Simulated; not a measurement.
The system is Fe3Ge, space group Pm-3m.

It takes space group Pm-3m (No. 221, cubic). Conventional cell: a = 3.661 Å, b = 3.661 Å, c = 3.661 Å, α = 90.00°, β = 90.00°, γ = 90.00°. Nearest to Fe lie 8 Fe at 2.59 Å and 4 Ge at 2.59 Å. Fe has 8 Fe at 2.59 Å and 4 Ge at 2.59 Å nearest. Nearest to Ge lie 12 Fe at 2.59 Å. Farther neighbours are not listed.

```xyz
8
Lattice="3.6605 0.0000 0.0000 0.0000 3.6605 0.0000 0.0000 0.0000 7.3210" Properties=species:S:1:pos:R:3 pbc="T T T"
Fe    0.0000    1.8303    1.8303
Fe    0.0000    1.8303    5.4908
Fe    1.8303    1.8303    0.0000
Fe    1.8303    1.8303    3.6605
Fe    1.8303    0.0000    1.8303
Fe    1.8303    0.0000    5.4908
Ge    0.0000    0.0000    0.0000
Ge    0.0000    0.0000    3.6605
```

Level of theory: PBEsol; plane-wave spin-polarised DFT, collinear, default PAW files, self-consistent single point. Run with cutoff 420 eV, 10×10×5 k-mesh, Fermi-Dirac occupations, smearing width 0.1 eV, initial order antiferro q=(0,0,1/2) +-+-+-, supercell matrix ([1, 0, 0], [0, 1, 0], [0, 0, 2]), start orbitals atoms, starting moments 2.8 -2.8 2.8 -2.8 2.8 -2.8 0 0 μB. Functional: PBEsol. The cell is a computed entry of a database, at its computed volume; whether it is the phase that this substance takes at low temperature was not checked, so the results belong to this structure alone.

In doubt: warnings of the run leave room for a lower electronic state, so energies may not be the lowest and differences between runs may mislead.

Give the site moment at this level of theory.

Opposed moments of equal size cancel, so the cell has no net moment. Symmetry leaves 3 kinds of site among the 8 atoms, and equivalent atoms carry values of equal size. Of the site moment by atom, the largest in size is 2.20 μB, on Fe1.

Site moment by atom:

| atom | site moment (μB) |
| --- | --- |
| Fe1 | 2.20 |
| Fe2 | -2.20 |
| Fe3 | 2.05 |
| Fe4 | -2.05 |
| Fe5 | 2.20 |
| Fe6 | -2.20 |
| Ge7 | -0.02 |
| Ge8 | 0.02 |

Cost of the run (SCF, PBEsol, spin-polarised, Fe3Ge, 8 atoms, k-mesh 10×10×5, cutoff 420 eV): 56 s of wall time on 2 threads of Arm Neoverse V1, shared host.

[Logs and program files are shortened in this print: banners, set-up blocks, solver, clock and traceback lines can be left out without a mark of their own.]

[Logs are printed without paths, hosts, clocks, repeated set-up lines and the standing remarks that a program may print on its own settings, such as how far it seeks lower states.]

[Hosts, paths, dates, database ids (printed as entryN), source tags and the programs' standing remarks are cut or masked in the printed files.]

[Where a cell is said to come from a database of computed structures, the database is the Materials Project.]
